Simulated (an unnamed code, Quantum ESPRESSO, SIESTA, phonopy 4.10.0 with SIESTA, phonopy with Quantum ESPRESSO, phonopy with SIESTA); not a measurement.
# SnTe (Fm-3m): what a setting does to phonons from forces, part 3 of 3

Aim: how the phonons of SnTe (Fm-3m) from displaced cells move with one setting, and at what cost.

Quantum ESPRESSO 7.5; DFT PBEsol, plane waves, GBRV ultrasoft pseudopotentials (first level; the others are named where they enter).

So far, highest optical zone-centre mode (no LO-TO term) (cm⁻¹): step 5 (from forces to phonons, Quantum ESPRESSO PBEsol (own cell)) 33.9; step 7 (force constants by phonopy, cutoff 600 Ry) 73.9; step 10 (from forces to phonons, cutoff 80 Ry) 74.4; step 13 (force constants by phonopy, cutoff 150 Ry) 75.6; step 16 (from forces to phonons, cutoff 250 Ry) 73.7.

The database entry behind the starting cell differs from later determinations by our own check (about 0.3 % short), so it need not match the best structure at ambient conditions.

## 19. From forces to phonons, cutoff 400 Ry

Level of this step: DFT PBEsol, numerical atomic orbitals (DZP), PseudoDojo norm-conserving pseudopotentials converted to PSML (phonopy 4.10.0 with SIESTA).

phonons.py

```python
import numpy as np
import phonopy

ph = phonopy.load('phonopy_disp.yaml', produce_fc=False, is_nac=False)
f = np.load('forces.npy')
ph.forces = f - f.mean(axis=1, keepdims=True)
ph.produce_force_constants()
ph.symmetrize_force_constants()
ph.run_qpoints([[0, 0, 0]])
print('THz', np.round(ph.qpoints.frequencies[0], 3))
ph.set_irreps([0, 0, 0], degeneracy_tolerance=0.05)
ph.show_irreps()
```

Run with:

```
$ python phonons.py
```

The program printed:

```text
THz [-0.     0.     0.     2.205  2.205  2.205]

-------------------------------
  Irreducible representations
-------------------------------
q-point: [0. 0. 0.]
Point group: m-3m
Point group at q-point: m-3m

Original rotation matrices:

     1         2         3         4         5         6
 --------  --------  --------  --------  --------  --------
  1  0  0  -1  0  0   1  1  1  -1 -1 -1   0  1  0   0 -1  0
  0  1  0   0 -1  0   0  0 -1   0  0  1   1  0  0  -1  0  0
  0  0  1   0  0 -1  -1  0  0   1  0  0  -1 -1 -1   1  1  1

     7         8         9        10        11        12
 --------  --------  --------  --------  --------  --------
[...]
13        14        15        16        17        18
 --------  --------  --------  --------  --------  --------
[...]
37        38        39        40        41        42
[...]
43        44        45        46        47        48
[...]
Transformation matrix:

-0.500  0.000 -0.500
 0.000  0.500  0.500
 0.500  0.500  0.000

[...]
C4        S4       C4^2       sgh       C2        sgd
[...]
C4^2       sgh       C2        sgd       C3        S6
[...]
C2        sgd       C3        S6        C4        S4
[...]
C3        S6        C2        sgd       C3        S6
[...]
C4        S4        C3        S6        C4        S4
[...]
C3        S6        C2        sgd       C3        S6
 --------  --------  --------  --------  --------  --------
[...]
C2        sgd       C3        S6        C4        S4
 --------  --------  --------  --------  --------  --------
[...]
0  0 -1   0  0  1   0  0 -1   0  0  1   0  0 -1   0  0  1
  0 -1  0   0  1  0  -1  0  0   1  0  0   0  1  0   0 -1  0

Character table:

  1 (  -0.000): T1u
    ( 3,   0.0) ( 3, 180.0) ( 1,   0.0) ( 1, 180.0) ( 1, 180.0) ( 1,   0.0)
    ( 1,   0.0) ( 1, 180.0) ( 1, 180.0) ( 1,   0.0) ( 1, 180.0) ( 1,   0.0)
    ( 1, 180.0) ( 1,   0.0) ( 1, 180.0) ( 1,   0.0) ( 0,   0.0) ( 0,   0.0)
[...]
4 (   2.205): T1u
[...]
( 0,   0.0) ( 0,   0.0) ( 1, 180.0) ( 1,   0.0) ( 0,   0.0) ( 0,   0.0)
    ( 1, 180.0) ( 1,   0.0) ( 0,   0.0) ( 0,   0.0) ( 1,   0.0) ( 1, 180.0)
```

The highest optical mode goes from 34 cm⁻¹ in the first run to 74 cm⁻¹ in the same cell.

## 20. The two compared: Quantum ESPRESSO PBEsol GBRV ultrasoft 40 (own cell) and SIESTA PBEsol DZP, grid 400 Ry

Numbers from this step:

```
root-mean-square difference : 39.62 cm⁻¹
largest difference          : 39.62 cm⁻¹
```

Optical modes, paired by symmetry label. Frequencies side by side, by row:

```
q (reciprocal lattice)  mode  Quantum ESPRESSO PBEsol GBRV ultrasoft 40 (own cell) (cm⁻¹)  SIESTA PBEsol DZP, grid 400 Ry (cm⁻¹)
                 0 0 0     4                                                        33.92                                  73.54
                 0 0 0     5                                                        33.92                                  73.54
                 0 0 0     6                                                        33.92                                  73.54
```

The largest difference on the solved modes is 39.6 cm⁻¹, 117 % of the first level's highest frequency, on a mode that goes from 34 to 74 cm⁻¹.

## 21. All levels side by side

Results are set side by side.

Optical modes at the zone centre, no LO-TO term. Levels:

```
                                               level  volume (Å³/atom)  highest (cm⁻¹)  median (cm⁻¹)  lowest optical (cm⁻¹)  imaginary modes
Quantum ESPRESSO PBEsol GBRV ultrasoft 40 (own cell)             30.58            33.9           33.9                   33.9                0
                      SIESTA PBEsol DZP, grid 600 Ry             30.58            73.9           73.9                   73.9                0
                       SIESTA PBEsol DZP, grid 80 Ry             30.58            74.4           74.4                   74.4                0
                      SIESTA PBEsol DZP, grid 150 Ry             30.58            75.6           75.6                   75.6                0
                      SIESTA PBEsol DZP, grid 250 Ry             30.58            73.7           73.7                   73.7                0
                      SIESTA PBEsol DZP, grid 400 Ry             30.58            73.5           73.5                   73.5                0
```

The highest mode spans 33.9 to 75.6 cm⁻¹ over the rows.

## 22. Results

```json
{
  "space group after relaxation": "Fm-3m",
  "highest and lowest optical mode, Quantum ESPRESSO PBEsol GBRV ultrasoft 40 (own cell)": "34 and 34 cm⁻¹",
  "highest and lowest optical mode, SIESTA PBEsol DZP, grid 600 Ry": "74 and 74 cm⁻¹",
  "highest and lowest optical mode, SIESTA PBEsol DZP, grid 80 Ry": "74 and 74 cm⁻¹",
  "highest and lowest optical mode, SIESTA PBEsol DZP, grid 150 Ry": "76 and 76 cm⁻¹",
  "highest and lowest optical mode, SIESTA PBEsol DZP, grid 250 Ry": "74 and 74 cm⁻¹",
  "highest and lowest optical mode, SIESTA PBEsol DZP, grid 400 Ry": "74 and 74 cm⁻¹",
  "highest optical zone-centre mode (no LO-TO term) (first level)": "33.9 cm⁻¹"
}
```

Beside grid 600 Ry, grid 80 Ry, grid 250 Ry and grid 400 Ry hold all modes within the tolerance of 1 cm⁻¹, while grid 150 Ry moves one by 1.7 cm⁻¹. Against the plane-wave reference grid 600 Ry misses by 118 % of its highest frequency (root mean square), an offset that the series doesn't resolve (program, basis, potentials). With Quantum ESPRESSO PBEsol the optical modes of SnTe at the zone centre lie at 34 cm⁻¹, so it is stable at Γ. Without the LO-TO term the highest polar mode is the transverse one. No row of the table has an imaginary mode at the zone centre; other wavevectors were not solved. All members share one cell. These are harmonic frequencies at zero temperature: anharmonic shifts and linewidths and thermal expansion are left out. Spin-orbit coupling is left out, which can matter for the heavy elements here. The unnamed code's run uses PAW files made for PBE under another functional. The electrons are smeared by 0.1 eV in the forces, which acts like an electron temperature; in a metal or semimetal, modes can move by several per cent with it and with the k mesh.

Measured cost of this study's runs, whether or not they are used above (PBEsol, SnTe, 2 atoms), all on 4 threads of Arm Neoverse V1, shared host:

| program | run | k-mesh | cutoff | basis | supercell | runs | wall time |
| --- | --- | --- | --- | --- | --- | --- | --- |
| unnamed code | SCF | 6×6×6 | 420 eV | – | – | 1 | 0.59 s |

[Host names and launcher messages were left out of these logs when they were recorded.]

[Logs are printed without paths, hosts, clocks, repeated set-up lines and the standing remarks that a program may print on its own settings, such as how far it seeks lower states.]

[Hosts, paths, dates, database ids (printed as entryN), source tags and the programs' standing remarks are cut or masked in the printed files.]
